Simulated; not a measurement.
**SiO2 (P2_1): G0W0 under other settings**

Aim: change settings of a G0W0 run on SiO2 (P2_1) and see what moves.

Method: G0W0 on LDA, plane waves, PAW; PAW set soft_1.

## 1. The starting structure

The structure is monoclinic, space group P2_1 (No. 4). Conventional cell: a = 4.931 Å, b = 8.180 Å, c = 5.005 Å, α = 90.00°, β = 118.37°, γ = 90.00°. Nearest to Si lie 4 O at 1.60 to 1.61 Å. Nearest to Si lie 4 O at 1.60 to 1.62 Å. Nearest to O lie 2 Si at 1.61 to 1.62 Å. Nearest to O lie 2 Si at 1.60 Å. Nearest to O lie 2 Si at 1.61 Å. O has 2 Si at 1.61 Å nearest. Farther neighbours and most contacts between anions are not listed.

The cell and positions are those that the Materials Project relaxed with its own functionals (PBE, PBE+U or r2SCAN), kept fixed.

## 2. The base run: 4×2×4 mesh, 452 empty bands, screening to 108 eV, PAW set soft_1 files

G0W0 replaces the xc potential by the self-energy, built once from these orbitals. Only a window of levels is corrected, while the sums run over the empty bands that the input names. This step takes PAW set soft_1 files.

The input, input.yaml:

```yaml
crystal:
  lattice:
    - [4.9307837218, 0.0, 0.0]
    - [0.0, 8.17971366, 0.0]
    - [-2.3780493166, 0.0, 4.4040313598]
  atoms:
    - { symbol: Si, position: [0.58146214, 0.9377826, 0.34949101] }
    - { symbol: Si, position: [0.74575334, 0.56365971, 0.3062191] }
    - { symbol: Si, position: [0.41853786, 0.4377826, 0.65050899] }
    - { symbol: Si, position: [0.25424666, 0.06365971, 0.6937809] }
    - { symbol: O, position: [0.45117988, 0.94626616, 0.59021594] }
    - { symbol: O, position: [0.65077594, 0.75068899, 0.3094447] }
    - { symbol: O, position: [0.10910545, 0.54541515, 0.53409971] }
    - { symbol: O, position: [0.67750332, 0.51128639, 0.96943849] }
    - { symbol: O, position: [0.54882012, 0.44626616, 0.40978406] }
    - { symbol: O, position: [0.34922406, 0.25068899, 0.6905553] }
    - { symbol: O, position: [0.89089455, 0.04541515, 0.46590029] }
    - { symbol: O, position: [0.32249668, 0.01128639, 0.03056151] }
kpoints:
  mp_grid: { grid: [4, 2, 4] }
hamiltonian:
  xc: lda
  pseudopotentials: { kind: paw, paw: { folder: soft_1 }, xc_functional: pbe }
scf:
  occupations: { method: fixed }
gw:
  n_empty_bands: 452
  ecut_chi: 108
  qp_bands: [v4, c4]
  qp_kpoints: band_edges
  screening: { model: contour_deformation }
```

Command:

```
$ dft run input.yaml --threads 3 --pin off --max-ram 92160MiB --backend cuda --events-out ev --progress --plain --runs-dir out --devices 1 --max-vram 13GiB
```

Numbers of over 12 decimals in the logs are rounded to 6 here.

The log of the run:

```text
GPUs: using 1 of 1 available (devices: 1).
Engine: dft, x86_64-unknown-linux-gnu
Pseudopotentials: kind: paw
Pseudopotential: Si, paw, valence charge 4, recommended cutoff 420 eV (normal), soft_1/Si.paw
Pseudopotential: O, paw, valence charge 6, recommended cutoff 420 eV (normal), soft_1/O.paw
Functional definition: SPW92
  exchange = slater_x
  correlation = pw_c
device memory: the entry about to start is reckoned to put 2.2 GiB on a device that reports 48.2 GiB free (of which the cap on the GPU budget leaves the run 13.0 GiB)
GPU FFT provider: cuFFT
GPU libraries: cuBLAS 13.8.2, cuFFT 12.4.0, cuSOLVER 12.3.4
Crystal: 12 atoms, lattice volume = 177.625 Å³
Basis set: ecut = 420 eV, 3479 PW (Γ)
Bands: 44, of which v1, the nominal top of the filled ones, is band 32 counted from 1 (31 counted from 0)
Symmetry: 2 space group operations
Space group: P21 (ITA 4), of the structure as read, at distance tolerance 5.6e-5 Å
k-points: 20 of 32
Non-local potential: Si, projectors of the file, l = 0: 2, l = 1: 2, l = 2: 1
Non-local potential: O, projectors of the file, l = 0: 2, l = 1: 2, l = 2: 1
PAW form: soft (Blöchl's): semilocal exchange-correlation on the pseudo side does not see the compensation charge
PAW frozen core: Si, regenerated for the run's functional, and the local potential with it (the file was generated under x = pbe(κ = 0.804, μ = 0.219515), c = pbe(β = 0.066725))
PAW frozen core: O, regenerated for the run's functional, and the local potential with it (the file was generated under x = pbe(κ = 0.804, μ = 0.219515), c = pbe(β = 0.066725))
PAW one-centre angular grid: Si, 110 points (default); XC on 64 Gauss nodes
PAW one-centre angular grid: O, 110 points (default); XC on 64 Gauss nodes
Initial density: superposition of atomic densities (chi_scale 0.1, normalization cell, long waves kept (reshape's long-wave potential 0.01 eV rms))
Initial wavefunctions: pseudopotential atomic-orbital guess
GPU buffer pool allocated for 77760 grid points (all kernels)
GPU transforms: local potential and band sums: pruned to the plane-wave sphere, on 36×60×36
Functional: x = slater, c = lda
SCF iter   1: F=—  HF=-6897.408854 eV  |F-HF|=—  |Δ(HF+E_count)|=         —  Δρ=1.17e-1  dr2=2.20e1  ethr=3.10e-3  ⟨swp⟩=4.8  Hψ=3613  notcnv=0  defer=190
preconditioner: auto → Resta (q_TF=auto, 2.301 Å⁻¹)  ε∞=2.6  [insulator: Δε(μ)=7.239 eV  Ē_g=17.864 eV  n_scr=34 (ndim 8)  ℏωp=22.3 eV  f_vac=0.128  ε∞_Penn≈2.6]
SCF iter   2: F=—  HF=-6891.100817 eV  |F-HF|=—  |Δ(HF+E_count)|=    6.31e0  Δρ=4.07e-2  dr2=1.20e0  ethr=3.10e-3  ⟨swp⟩=4.2  Hψ=2467  notcnv=0  defer=186
SCF iter   3: F=—  HF=-6890.839837 eV  |F-HF|=—  |Δ(HF+E_count)|=   2.61e-1  Δρ=1.87e-2  dr2=3.68e-1  ethr=1.87e-3  ⟨swp⟩=2.0  Hψ=840  notcnv=0  defer=199
[...]
NSCF: frozen V_eff on 1 k-points
device memory: the entry about to start is reckoned to put 0.8 GiB on a device that reports 45.6 GiB free (of which the cap on the GPU budget leaves the run 13.0 GiB)
NSCF: frozen V_eff on 1 k-points
SCF converged after 10 iterations
Free energy (F): -6890.758607 eV
Harris-Foulkes:  -6890.758607 eV  (|F-HF|=2.78e-9)
Internal energy: -6890.758607 eV  (E = F + TS)
E sigma→0 (E₀):  -6890.758607 eV
Fermi energy:    0.723056 eV
--- Per-component energies (eV) ---
  E_band       = -390.818683
  E_kinetic    = 1546.532919
  E_local      = -4634.186696  (includes V_loc(G=0)·N_el)
  E_nonlocal   = 528.967586
  E_hartree    = 1732.536191
  E_xc         = -789.547735
  E_vxc        = -919.775222  (∫ρ·V_xc dr)
  E_paw        = -3165.170951  (= ΣΔE_a)
  E_vpaw       = -377.435128  (= ΣTr[D̂ρ^β])
  E_aug_tail   = 0.006864  (compensation charges beyond the density's cutoff)
  E_ewald      = -2111.009480
  E_core_change = 1.112695  (= ΣΔE_core)
  E_smearing   = -0.000000  (= −TS)
  E_closure    = -0.000000  (closes the sum)
  Σ components = -6890.758607   (vs F -6890.758607, Δ=0.00e0)
--- Band table (eV; the first three rows and the last of 20) ---
  k-point 0: bands = [... 28 lower, 0.1400, 0.3668, 0.5836, 0.7231, 6.2336, 8.5970, 9.1437, 9.5894, ... 8 higher]
  k-point 1: bands = [... 28 lower, -0.0101, 0.2522, 0.3971, 0.7220, 7.0127, 9.1060, 9.2929, 9.6868, ... 8 higher]
  k-point 2: bands = [... 28 lower, -0.1134, -0.0206, 0.1695, 0.7211, 8.5412, 8.8338, 9.5710, 9.7201, ... 8 higher]
  k-point 19: bands = [... 28 lower, 0.0847, 0.0847, 0.3837, 0.3837, 8.9359, 8.9359, 9.4016, 9.4016, ... 8 higher]
--- G₀W₀: contour deformation, 5 samples at zero and on the imaginary axis and 2 off it, 32 q-points, 452 empty bands' worth ---
  eigenvalues of the whole cell's RPA ε∞ on this k-mesh (on a slab, of 1 + 4πα/V) = 2.1873, 2.1907, 2.1954; static W/v taken at q = 0 is 0.456329
  gw.qp_kpoints: band_edges: 20 of 20 stored k-points solved, in 1 pass; an edge of the gap read off the rows below is read off those points alone
    ik  band        ε_KS         Σx   Σc(E_QP)       V_xc       Z   E_QP_lin       E_QP  E_QP is
     0    29      0.1400   -26.4978     4.2326   -20.6027  0.8046    -1.5470    -1.5225  root
     0    30      0.3668   -26.2670     4.1717   -20.4565  0.8058    -1.2955    -1.2720  root
     0    31      0.5836   -26.6684     4.1806   -20.8885  0.8061    -1.0374    -1.0156  root
     0    32      0.7231   -26.7515     4.1824   -20.9938  0.8060    -0.8732    -0.8522  root
     0    33      6.2336    -6.2498    -3.1273   -10.8157  0.8751     7.6831     7.6722  root
     0    34      8.5970    -8.1090    -3.6900   -13.7092  0.8576    10.5308    10.5072  root
     0    35      9.1437    -5.3933    -3.0876   -10.0347  0.8700    10.7125    10.6975  root
     0    36      9.5894    -6.0156    -3.8479   -11.8351  0.8607    11.5868    11.5610  root
[...]
19    33      8.9359    -7.1104    -3.4837   -12.3895  0.8616    10.7521    10.7313  root
    19    34      8.9359    -7.1104    -3.4837   -12.3895  0.8616    10.7521    10.7313  root
    19    35      9.4016    -6.8595    -3.3499   -11.9954  0.8612    11.2086    11.1876  root
    19    36      9.4016    -6.8595    -3.3499   -11.9954  0.8612    11.2086    11.1876  root
```

The job ended after 44 s (1 × NVIDIA H100 80GB HBM3 (shared by 6 runs) with 3 threads of AMD EPYC 7R13 (Zen 3), shared host; peak memory 2.3 GiB).

In the SCF lines HF is the Harris–Foulkes energy and dr2 the Hartree energy of the density residual, in eV; the loop may stop once dr2 is under the threshold and the program's other checks hold. Hψ counts applications of the Hamiltonian.

This step gave:

- bands summed: 484
- RPA ε∞ on this mesh (eigenvalues): 2.187, 2.191, 2.195
- plane waves in the screening matrix: 447
- q-points in the mesh: 32
- G0W0 gap on the mesh: 8.524 eV
- k of the valence top: 0, 0, 0.25
- k of the conduction bottom: 0, 0, 0
- starting gap on the mesh: 5.511 eV
- Z at the valence top: 0.8060
- Z at the conduction bottom: 0.8751
- least direct G0W0 gap on the computed points: 8.524 eV

The gap on the mesh goes from 5.51 eV to 8.52 eV, a correction of +3.01 eV. Between the two edge states, bare exchange in place of the xc potential would open the gap by 10.33 eV, and correlation takes back 7.31 eV.

## 3. Variant: coarser q mesh

input.yaml: that of step 2 with these lines changed.

```diff
@@ -26,4 +26,4 @@
 gw:
-  n_empty_bands: 452
-  ecut_chi: 108
+  n_empty_bands: 403
+  ecut_chi: 100
   qp_bands: [v4, c4]
@@ -31 +31,2 @@
   screening: { model: contour_deformation }
+  q_mesh: [2, 1, 2]
```

The log of the run:

```text
GPUs: using 1 of 1 available (devices: 1).
[...]
GPU FFT provider: cuFFT
GPU libraries: cuBLAS 13.8.2, cuFFT 12.4.0, cuSOLVER 12.3.4
Crystal: 12 atoms, lattice volume = 177.625 Å³
Basis set: ecut = 420 eV, 3479 PW (Γ)
Bands: 44, of which v1, the nominal top of the filled ones, is band 32 counted from 1 (31 counted from 0)
[... 1 set-up line as in the run before ...]
[...]
k-points: 20 of 32
[...]
GPU buffer pool allocated for 77760 grid points (all kernels)
[...]
SCF iter   1: F=—  HF=-6897.408854 eV  |F-HF|=—  |Δ(HF+E_count)|=         —  Δρ=1.17e-1  dr2=2.20e1  ethr=3.10e-3  ⟨swp⟩=4.8  Hψ=3613  notcnv=0  defer=190
[...]
SCF iter  10: F=-6890.758607 eV  HF=-6890.758607 eV  |F-HF|=2.78e-9  |Δ(HF+E_count)|=   1.02e-8  Δρ=2.40e-6  dr2=8.02e-9  ethr=1.56e-10  ⟨swp⟩=3.0  Hψ=2021  notcnv=0
SCF 1 converged in 10 iterations: F = -6890.758607 eV  dr2 = 8.02e-9
[...]
NSCF: frozen V_eff on 20 k-points, pencils in batches of 32, up to order 176
[...]
NSCF: frozen V_eff on 20 k-points
G₀W₀ screening: q 1/4
[... further progress lines ...]
[...]
SCF converged after 10 iterations
Free energy (F): -6890.758607 eV
[...]
Internal energy: -6890.758607 eV  (E = F + TS)
E sigma→0 (E₀):  -6890.758607 eV
Fermi energy:    0.723056 eV
[...]
--- Band table (eV; the first three rows and the last of 20) ---
  k-point 0: bands = [... 28 lower, 0.1400, 0.3668, 0.5836, 0.7231, 6.2336, 8.5970, 9.1437, 9.5894, ... 8 higher]
  k-point 1: bands = [... 28 lower, -0.0101, 0.2522, 0.3971, 0.7220, 7.0127, 9.1060, 9.2929, 9.6868, ... 8 higher]
  k-point 2: bands = [... 28 lower, -0.1134, -0.0206, 0.1695, 0.7211, 8.5412, 8.8338, 9.5710, 9.7201, ... 8 higher]
  k-point 19: bands = [... 28 lower, 0.0847, 0.0847, 0.3837, 0.3837, 8.9359, 8.9359, 9.4016, 9.4016, ... 8 higher]
[...]
bands read: the sum over 435 bands ends inside a degenerate multiplet in 10 slots, whose members it reads at an even weight; the widest, k=3: bands 435 to 436 (counted from 1) at 1/2 each
[...]
0    29      0.1400   -26.5771     4.3119   -20.6027  0.8045    -1.5473    -1.5224  root
     0    30      0.3668   -26.3407     4.2474   -20.4565  0.8058    -1.2937    -1.2699  root
     0    31      0.5836   -26.7601     4.2709   -20.8885  0.8058    -1.0393    -1.0170  root
     0    32      0.7231   -26.8551     4.2793   -20.9938  0.8056    -0.8806    -0.8589  root
     0    33      6.2336    -6.1257    -3.2230   -10.8157  0.8721     7.7130     7.7007  root
     0    34      8.5970    -8.0253    -3.7353   -13.7092  0.8562    10.5714    10.5456  root
     0    35      9.1437    -5.3603    -3.1188   -10.0347  0.8684    10.7148    10.6992  root
     0    36      9.5894    -5.9489    -3.8852   -11.8351  0.8589    11.6183    11.5904  root
[...]
19    33      8.9359    -7.0541    -3.5207   -12.3895  0.8601    10.7727    10.7505  root
    19    34      8.9359    -7.0541    -3.5207   -12.3895  0.8601    10.7727    10.7505  root
    19    35      9.4016    -6.8261    -3.3703   -11.9954  0.8601    11.2227    11.2007  root
    19    36      9.4016    -6.8261    -3.3703   -11.9954  0.8601    11.2227    11.2007  root
```

Elapsed: 28 s, on 1 × NVIDIA H100 80GB HBM3 (shared by 6 runs) with 3 threads; peak memory 1.8 GiB.

Against the base:

```
              setting  base    variant
          empty bands   452        403
screening cutoff (eV)   108        100
               q mesh     -  [2, 1, 2]
```

```
                                    quantity  variant   base
                    starting gap on the mesh    5.511  5.511
                        G0W0 gap on the mesh    8.558  8.524
least direct G0W0 gap on the computed points    8.560  8.524
                        Z at the valence top    0.806  0.806
                  Z at the conduction bottom    0.872  0.875
```

## 4. Variant: norm-conserving files, smooth pair densities

This step: G0W0 on LDA, plane waves, norm-conserving pseudopotentials.

input.yaml: that of step 3 with these lines changed.

```diff
@@ -22,3 +22,3 @@
   xc: lda
-  pseudopotentials: { kind: paw, paw: { folder: soft_1 }, xc_functional: pbe }
+  pseudopotentials: { kind: nc }
 scf:
@@ -26,4 +26,4 @@
 gw:
-  n_empty_bands: 403
-  ecut_chi: 100
+  n_empty_bands: 288
+  ecut_chi: 80
   qp_bands: [v4, c4]
@@ -31,2 +31,2 @@
   screening: { model: contour_deformation }
-  q_mesh: [2, 1, 2]
+  pair_densities: pseudo
```

The log of the run:

```text
GPUs: using 1 of 1 available (devices: 1).
[...]
GPU FFT provider: cuFFT
GPU libraries: cuBLAS 13.8.2, cuFFT 12.4.0, cuSOLVER 12.3.4
Crystal: 12 atoms, lattice volume = 177.625 Å³
Basis set: ecut = 1142.878222 eV, 15583 PW (Γ)
Bands: 44, of which v1, the nominal top of the filled ones, is band 32 counted from 1 (31 counted from 0)
[... 1 set-up line as in the run before ...]
[...]
k-points: 20 of 32
[...]
GPU buffer pool allocated for 345600 grid points (all kernels)
[...]
SCF iter   1: F=—  HF=-4082.591812 eV  |F-HF|=—  |Δ(HF+E_count)|=         —  Δρ=1.25e-1  dr2=2.42e1  ethr=3.10e-3  ⟨swp⟩=4.8  Hψ=3696  notcnv=0  defer=181
[...]
SCF iter   9: F=-4074.725704 eV  HF=-4074.725704 eV  |F-HF|=2.44e-8  |Δ(HF+E_count)|=   1.07e-6  Δρ=4.72e-6  dr2=2.98e-8  ethr=1.56e-10  ⟨swp⟩=15.8  Hψ=5394  notcnv=0
SCF 1 converged in 9 iterations: F = -4074.725704 eV  dr2 = 2.98e-8
[...]
G₀W₀ screening: q 1/20
[... further progress lines ...]
[...]
SCF converged after 9 iterations
Free energy (F): -4074.725704 eV
[...]
Internal energy: -4074.725704 eV  (E = F + TS)
E sigma→0 (E₀):  -4074.725704 eV
Fermi energy:    0.728356 eV
[...]
--- Band table (eV; the first three rows and the last of 20) ---
  k-point 0: bands = [... 28 lower, 0.1494, 0.3751, 0.5902, 0.7284, 6.2830, 8.6318, 9.1708, 9.6058, ... 8 higher]
  k-point 1: bands = [... 28 lower, -0.0043, 0.2574, 0.4024, 0.7273, 7.0555, 9.1350, 9.3185, 9.7076, ... 8 higher]
  k-point 2: bands = [... 28 lower, -0.1109, -0.0150, 0.1703, 0.7264, 8.5768, 8.8611, 9.5940, 9.7438, ... 8 higher]
  k-point 19: bands = [... 28 lower, 0.0860, 0.0860, 0.3888, 0.3888, 8.9675, 8.9675, 9.4249, 9.4249, ... 8 higher]
[...]
0    29      0.1494   -25.5373     4.4163   -19.3130  0.8082    -1.6882    -1.6586  root
     0    30      0.3751   -25.3831     4.3510   -19.2590  0.8096    -1.4259    -1.3979  root
     0    31      0.5902   -25.7915     4.3660   -19.6914  0.8102    -1.1698    -1.1438  root
     0    32      0.7284   -25.8948     4.3680   -19.8218  0.8101    -1.0016    -0.9766  root
     0    33      6.2830    -5.2865    -3.1160    -9.6926  0.8760     7.5819     7.5731  root
     0    34      8.6318    -6.6429    -3.6213   -11.9694  0.8587    10.3558    10.3369  root
     0    35      9.1708    -4.7502    -3.0143    -9.2331  0.8711    10.6528    10.6394  root
     0    36      9.6058    -4.8615    -3.7250   -10.3559  0.8611    11.3959    11.3752  root
[...]
19    33      8.9675    -5.9213    -3.4073   -10.9573  0.8628    10.6132    10.5961  root
    19    34      8.9675    -5.9213    -3.4073   -10.9573  0.8628    10.6132    10.5961  root
    19    35      9.4249    -5.8204    -3.2653   -10.7383  0.8626    11.0955    11.0775  root
    19    36      9.4249    -5.8204    -3.2653   -10.7383  0.8626    11.0955    11.0775  root
```

Run time: 91 s. Hardware: 1 × NVIDIA H100 80GB HBM3 (shared by 6 runs) with 3 threads; peak memory 3.1 GiB; 2.9 min of CPU time.

The G0W0 gap on the mesh is 8.550 eV.

Against the base:

```
              setting            base          variant
                files  PAW set soft_1  norm-conserving
          empty bands             452              288
screening cutoff (eV)             108               80
       pair densities               -           pseudo
```

```
                                    quantity  variant   base
                    starting gap on the mesh    5.555  5.511
                        G0W0 gap on the mesh    8.550  8.524
least direct G0W0 gap on the computed points    8.550  8.524
                        Z at the valence top    0.810  0.806
                  Z at the conduction bottom    0.876  0.875
```

## 5. Outcome

```yaml
base: 8.52 eV, 44 s
coarser_q_mesh: 8.56 eV, 28 s
norm_conserving_files_smooth_pair_densities: 8.55 eV, 91 s
```

What this shows: Coarser q mesh: the gap moves by +0.03 eV; such settings are too crude to quote. The variant differs from the base in empty bands, screening cutoff and q mesh together, so the change can't be laid to one of them. Norm-conserving files, smooth pair densities: the gap moves by +0.03 eV and the time by a factor of 2.0 (the plane-wave cutoff goes from 420 to 1142.88 eV). The variant differs from the base in files, empty bands, screening cutoff and pair densities together, so the change can't be laid to one of them. All runs here use a coarse mesh and modest cutoffs; they test settings and are not final values. The 4×2×4 mesh is coarse for this cell (its supercell is 16 Å along the shortest edge). The RPA ε∞ on it, from the LDA start, is 2.19 and 2.20; such meshes misread the long-range screening, most where the gap is narrow.

[Paths, hosts, dates, memory and timing lines, banners, echoed tables and standing remarks are left out of the program output.]

[Logs are printed without paths, hosts, clocks, repeated set-up lines and the standing remarks that a program may print on its own settings, such as how far it seeks lower states.]

[Runs of the session that timed out or met a known fault of the program may be left out.]

[Cells called generated may have been cut or substituted from an entry of the Crystallography Open Database or the Materials Project.]

[Hosts, paths, dates, database ids (printed as entryN), source tags and the programs' standing remarks are cut or masked in the printed files.]
